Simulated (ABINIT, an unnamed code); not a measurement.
# Ba (Pm-3m): from the cell to the phonon bands, part 4 of 4

How does Ba (Pm-3m) vibrate, and is this structure a minimum?

ABINIT 10.8.3; DFT LDA, scalar-relativistic, plane waves, PseudoDojo stringent norm-conserving pseudopotentials.

So far, lowest frequency on the path (cm⁻¹): step 7 (dispersion) -50.7. Also highest frequency (cm⁻¹): step 7 75.

This is not the structure that Ba takes at ambient pressure and room temperature (bcc); it is a model or a phase of other conditions.

**9. The same in the unnamed code**

The same cell goes through another code, with its own cutoff. The files are of one family, but the unnamed code's library holds files of its own making for some heavy elements, so those for Ba may differ.

This step: DFT LDA, scalar-relativistic, plane waves, norm-conserving pseudopotentials of its library (PseudoDojo's, some remade) (unnamed code).

input.yaml

```yaml
crystal:
  lattice:
    - [3.7234327773, 0.0, 0.0]
    - [0.0, 3.7234327773, 0.0]
    - [0.0, 0.0, 3.7234327773]
  atoms:
    - { symbol: Ba, position: [0.5, 0.5, 0.5] }
kpoints:
  mp_grid: { grid: [8, 8, 8] }
hamiltonian:
  xc: lda
  pseudopotentials: { kind: nc, accuracy: standard }
scf:
  occupations: { method: methfessel_paxton, width: 0.27211 }
output:
  eigenvalues: true
phonons:
  method: dfpt
  qmesh: [2, 2, 2]
  temperatures: { t_max: 1000, t_step: 50 }
  qpath:
    path:
      - [[0.0, 0.0, 0.0], [0.0, 0.5, 0.0], [0.5, 0.5, 0.0], [0.0, 0.0, 0.0], [0.5, 0.5, 0.5], [0.0, 0.5, 0.0]]
      - [[0.5, 0.5, 0.5], [0.5, 0.5, 0.0]]
    npoints: 10
```

Started as:

```bash
$ dft run input.yaml --threads 4 --pin off --max-ram 8192MiB --backend cpu --events-out ev --progress --plain --runs-dir out
```

The program printed:

```text
Engine: dft, aarch64-unknown-linux-gnu
Pseudopotentials: kind: nc
Pseudopotential: Ba, nc, valence charge 10, recommended cutoff 770 eV (normal), Ba.nc.paw (PseudoDojo's, or run here from an input of PseudoDojo's; its table is named by hamiltonian.pseudopotentials.accuracy)
Functional definition: SPW92
  exchange = slater_x
  correlation = pw_c
Crystal: 1 atoms, lattice volume = 51.621 Å³
Basis set: ecut = 770 eV, 2517 PW (Γ), exchange–correlation on 72×72×72 points (8 copies of the dense FFT grid, shifted against one another)
Bands: 9, of which v1, the nominal top of the filled ones, is band 5 counted from 1 (4 counted from 0)
Symmetry: 48 space group operations
k-points: 35 of 512
Non-local potential: Ba, projectors of the file, l = 0: 2, l = 1: 2, l = 2: 2, l = 3: 2
Initial density: superposition of atomic densities (chi_scale 0.1, normalization cell)
Initial wavefunctions: pseudopotential atomic-orbital guess
Functional: x = slater, c = lda
SCF iter   1: F=—  HF=-763.762562 eV  |F-HF|=—  |Δ(HF+E_count)|=         —  Δρ=9.43e-3  dr2=5.32e-2  ethr=3.10e-3  ⟨swp⟩=10.6  Hψ=3950  notcnv=0
preconditioner: auto → none  [metal: Δε(μ)=0.084 eV  Ē_g=12.860 eV  σ=0.272 eV  W_gap=0.25  n_scr=6 (ndim 8)  ℏωp=14.6 eV  f_vac=0.000  D(μ)=0.69/eV (n_scr^D=0)  sad-step TF]
SCF iter   2: F=—  HF=-763.755956 eV  |F-HF|=—  |Δ(HF+E_count)|=   6.61e-3  S|Δr|=    0.00e0  Δρ=5.70e-3  dr2=2.41e-2  ethr=5.32e-4  ⟨swp⟩=1.0  Hψ=596  notcnv=0
SCF iter   3: F=—  HF=-763.751037 eV  |F-HF|=—  |Δ(HF+E_count)|=   4.92e-3  S|Δr|=    0.00e0  Δρ=1.06e-3  dr2=4.96e-4  ethr=2.41e-4  ⟨swp⟩=2.5  Hψ=486  notcnv=0
SCF iter   4: F=—  HF=-763.750857 eV  |F-HF|=—  |Δ(HF+E_count)|=   1.81e-4  S|Δr|=    0.00e0  Δρ=2.10e-4  dr2=4.03e-5  ethr=4.96e-6  ⟨swp⟩=2.1  Hψ=512  notcnv=0
SCF iter   5: F=—  HF=-763.750841 eV  |F-HF|=—  |Δ(HF+E_count)|=   1.55e-5  S|Δr|=    0.00e0  Δρ=6.09e-5  dr2=2.85e-6  ethr=4.03e-7  ⟨swp⟩=2.8  Hψ=517  notcnv=0
SCF iter   6: F=—  HF=-763.750840 eV  |F-HF|=—  |Δ(HF+E_count)|=   1.01e-6  S|Δr|=    0.00e0  Δρ=9.09e-6  dr2=7.02e-8  ethr=2.85e-8  ⟨swp⟩=2.6  Hψ=506  notcnv=0
SCF iter   7: F=—  HF=-763.750838 eV  |F-HF|=—  |Δ(HF+E_count)|=   2.83e-6  S|Δr|=    0.00e0  Δρ=7.85e-7  dr2=5.71e-10  ethr=7.02e-10  ⟨swp⟩=2.4  Hψ=544  notcnv=0
SCF iter   8: F=-763.750838 eV  HF=-763.750838 eV  |F-HF|=4.09e-12  |Δ(HF+E_count)|=  1.30e-11  S|Δr|=    0.00e0  Δρ=7.69e-8  dr2=5.22e-12  ethr=1.00e-12  ⟨swp⟩=13.1  Hψ=3440  notcnv=0
SCF 1 converged in 8 iterations: F = -763.750838 eV  dr2 = 5.22e-12
NSCF: frozen V_eff on 35 k-points
NSCF: frozen V_eff on 75 k-points
DFPT response loops at q = (0, 0, 0) (fractional): preconditioner auto → Kerker (q_TF=auto, 2.075 Å⁻¹) (partly filled bands, converged f_vac=0.000); β = 1.00, the filter's whole step (`scf.mixing.beta` (0.50) is not read by the response loops under this deck's `scf.mixing.preconditioner`; to damp them name `kerker` or `kerker_dos`, under which they read `scf.mixing.beta`, and type it under 1.00, their step now; both keys bind the ground state too); Broyden in place of MSR1
NSCF: frozen V_eff on 250 k-points
DFPT response loops at q = (0, 0, -0.5) (fractional): mixed as the last ones told, above
NSCF: frozen V_eff on 250 k-points
DFPT response loops at q = (0, -0.5, -0.5) (fractional): mixed as the last ones told, above
NSCF: frozen V_eff on 150 k-points
DFPT response loops at q = (-0.5, -0.5, -0.5) (fractional): mixed as the last ones told, above
SCF converged after 8 iterations
Stability not checked: this state was not tested for a lower state beside it, because cold or Methfessel-Paxton smearing, or corrected tetrahedra, fill the levels in a way that the test cannot read (fill_not_monotonic; see scf.lower_state_search)
Free energy (F): -763.750838 eV
Harris-Foulkes:  -763.750838 eV  (|F-HF|=4.09e-12)
Internal energy: -763.765245 eV  (E = F + TS)
E sigma→0 (E₀):  -763.754439 eV
Entropy (-TS):   0.014407 eV (14.407 meV/atom)
Fermi energy:    7.133246 eV
--- Per-component energies (eV) ---
  E_band       = -71.416148
  E_kinetic    = 177.984405
  E_local      = -429.808760  (includes V_loc(G=0)·N_el)
  E_nonlocal   = 107.958963
  E_hartree    = 106.796880
  E_xc         = -178.062176
  E_vxc        = -141.144560  (∫ρ·V_xc dr)
  E_ewald      = -548.634557
  E_smearing   = 0.014407  (= −TS)
  E_closure    = -0.000000  (closes the sum)
  Σ components = -763.750838   (vs F -763.750838, Δ=0.00e0)
--- Band table (eV; the first three rows and the last of 35) ---
  k-point 0: bands = ["-21.8382", "-6.3828", "-6.3828", "-6.3828", "4.5864", "7.0277", "7.0277", "12.9968", "12.9968"]
  k-point 1: bands = ["-21.8217", "-6.5757", "-6.3663", "-6.3663", "4.8639", "7.1099", "7.3636", "12.0778", "12.0778"]
  k-point 2: bands = ["-21.7813", "-7.0062", "-6.3261", "-6.3261", "5.4967", "7.3277", "8.2014", "11.0819", "11.0819"]
  k-point 34: bands = ["-21.5035", "-7.2067", "-7.2067", "-7.2067", "6.9711", "6.9711", "6.9711", "10.6394", "13.2551"]
--- Phonons (Γ-DFPT): 1 representative perturbation + reference (Σ response iterations 2) ---
  ASR residual: 1.864e-4 → 0.000e0 eV/Å²; symmetrization residual: 8.132e-20 eV/Å²
  ASR residual per site (eV/Å²): 1.86e-4
  Γ frequencies (cm⁻¹): 0.00 0.00 0.00
--- Phonons (arbitrary-q DFPT): 4 irreducible q on the 2×2×2 mesh ---
  q = [0.0000, 0.0000, 0.0000] (star 1, of the zone-centre solve; hermiticity 8.46e-27, symmetrization 8.72e-16): -0.00 -0.00 -0.00
  q = [0.0000, 0.0000, -0.5000] (star 3, 2 solved perturbations in 200 linear systems a pass and spin channel, the states on 125 of 512 k-point pairs; hermiticity 1.04e-13, symmetrization 1.30e-13, the responses' own estimated error 1.2e-4 eV/Å²): -30.39 -30.39 72.04
  q = [0.0000, -0.5000, -0.5000] (star 3, 2 solved perturbations in 200 linear systems a pass and spin channel, the states on 125 of 512 k-point pairs; hermiticity 1.98e-13, symmetrization 5.25e-14, the responses' own estimated error 1.6e-4 eV/Å²): -50.01 65.72 65.72
  q = [-0.5000, -0.5000, -0.5000] (star 1, 1 solved perturbation on 75 of 512 k-point pairs; hermiticity 2.86e-12, symmetrization 4.89e-13, the responses' own estimated error 1.2e-4 eV/Å²): 23.97 23.97 23.97
  sum rule: each row above includes the acoustic sum rule's correction from the zone centre's row sums; it moved no ω² by more than (0.61 cm⁻¹)²
  mesh force constants: q→R imaginary residual 0.00e0; ASR residual 1.864e-4 → 0.000e0 eV/Å²; symmetrization residual 8.882e-16 eV/Å²
  interpolated dispersion: 62 rows × 3 modes
  density of states and harmonic sums: on the 18×18×18 q-mesh, interpolated from the force constants of a 2×2×2 supercell (no non-analytic term)
  largest difference from the sums on the solved wave vectors: F 1.69e-1 eV, S 2.16e-4 and C_V 4.94e-5 eV/K
  zero-point energy: 0.005614 eV/cell   skipped modes (ω ≤ 0): 214, of them read as no rigid motion or as one in doubt: 211 (9.583e-1 modes/cell left out, lowest -50.01 cm⁻¹)   left out of the sums: 3.20e-1 of the cell's modes: C_V's classical limit lies that fraction below 3 k_B per atom; for a crystal, a wire or a layer, F and S can be off by more, and a phonons.interpolated_qmesh denser along its periods is the remedy for the sampling
```

It took 14 s on 4 threads of Arm Neoverse V1, shared host; peak memory 0.65 GiB; 48 s of CPU time.

Numbers from this step:

| Property | Result |
| --- | --- |
| sum-rule residual before enforcement | 1.86e-4 eV/Å² |
| lowest frequency on the path | -50.01 cm⁻¹ |
| share of modes beyond 3i cm⁻¹ on the dense interpolated mesh | 0.3176 |
| lowest mode on the q mesh (acoustic ones at the zone centre apart) | -50.01 cm⁻¹ |

**10. Side by side: ABINIT PseudoDojo and the unnamed code, library NC**

Numbers from this step:

```yaml
root_mean_square_difference: 3.62 cm⁻¹
largest_difference: 5.5 cm⁻¹
root_mean_square_difference_on_the_path: 3.1 cm⁻¹
largest_difference_on_the_path: 20.4 cm⁻¹
```

Frequencies side by side, by row:

```
q (reciprocal lattice)  mode  ABINIT PseudoDojo (cm⁻¹)  unnamed, library NC (cm⁻¹)
                 0 0 0     1                     -2.03                          0
                 0 0 0     2                     -2.03                          0
                 0 0 0     3                     -2.03                          0
               0.5 0 0     1                    -30.97                     -30.39
               0.5 0 0     2                    -30.97                     -30.39
               0.5 0 0     3                        75                      72.04
             0.5 0.5 0     1                    -50.78                     -50.01
             0.5 0.5 0     2                     68.63                      65.72
             0.5 0.5 0     3                     68.63                      65.72
           0.5 0.5 0.5     1                     29.47                      23.97
           0.5 0.5 0.5     2                     29.47                      23.97
           0.5 0.5 0.5     3                     29.47                      23.97
```

At the solved wavevectors the largest difference (acoustic modes at Γ apart) is 7 % of the highest mode (on the interpolated path 27 %), but 19 % of the mode at 29 cm⁻¹ on which it sits.

**11. What came out**

```yaml
space_group_after_relaxation: Pm-3m
volume_per_atom: 51.6 Å³
q_mesh: 2×2×2
lowest_mode_on_the_q_mesh_acoustic_ones_at_the_zone_centre_apart: -50.8 cm⁻¹
imaginary_modes_on_the_q_mesh: yes
largest_difference_from_dft_library_nc: 5.5 cm⁻¹
```

**Reading.** Ba (Pm-3m) is unstable: a mode solved on the 2×2×2 mesh is imaginary, 51i cm⁻¹; its spectrum reaches 75 cm⁻¹. The most unstable solved mode lies at q = (0.5, 0.5, 0), on the zone boundary, so the distortion that it points to doubles the cell. ABINIT PseudoDojo and the unnamed code, library NC differ by 3.6 cm⁻¹ in the root mean square and by 5.5 cm⁻¹ at most, 7.3 % of the highest mode compared (acoustic modes at Γ left out; ABINIT's values are those before the sum rule); the two use different potentials, and the cell was not relaxed for the second set. Their interpolated bands part by up to 20 cm⁻¹. These are harmonic frequencies at zero temperature: anharmonic shifts and linewidths and thermal expansion are left out. Spin-orbit coupling is left out, which can matter for the heavy elements here. In a metal the frequencies hang on the k mesh and the smearing, most of all near Kohn anomalies. The q mesh stands for a supercell only 7.4 Å across, so branches between the solved wavevectors are rough. The structure comes from a database and need not be the phase that is stable at ambient conditions.

[Host names and launcher messages were left out of these logs when they were recorded.]

[Logs are printed without paths, hosts, clocks, repeated set-up lines and the standing remarks that a program may print on its own settings, such as how far it seeks lower states.]

[Hosts, paths, dates, database ids (printed as entryN), source tags and the programs' standing remarks are cut or masked in the printed files.]
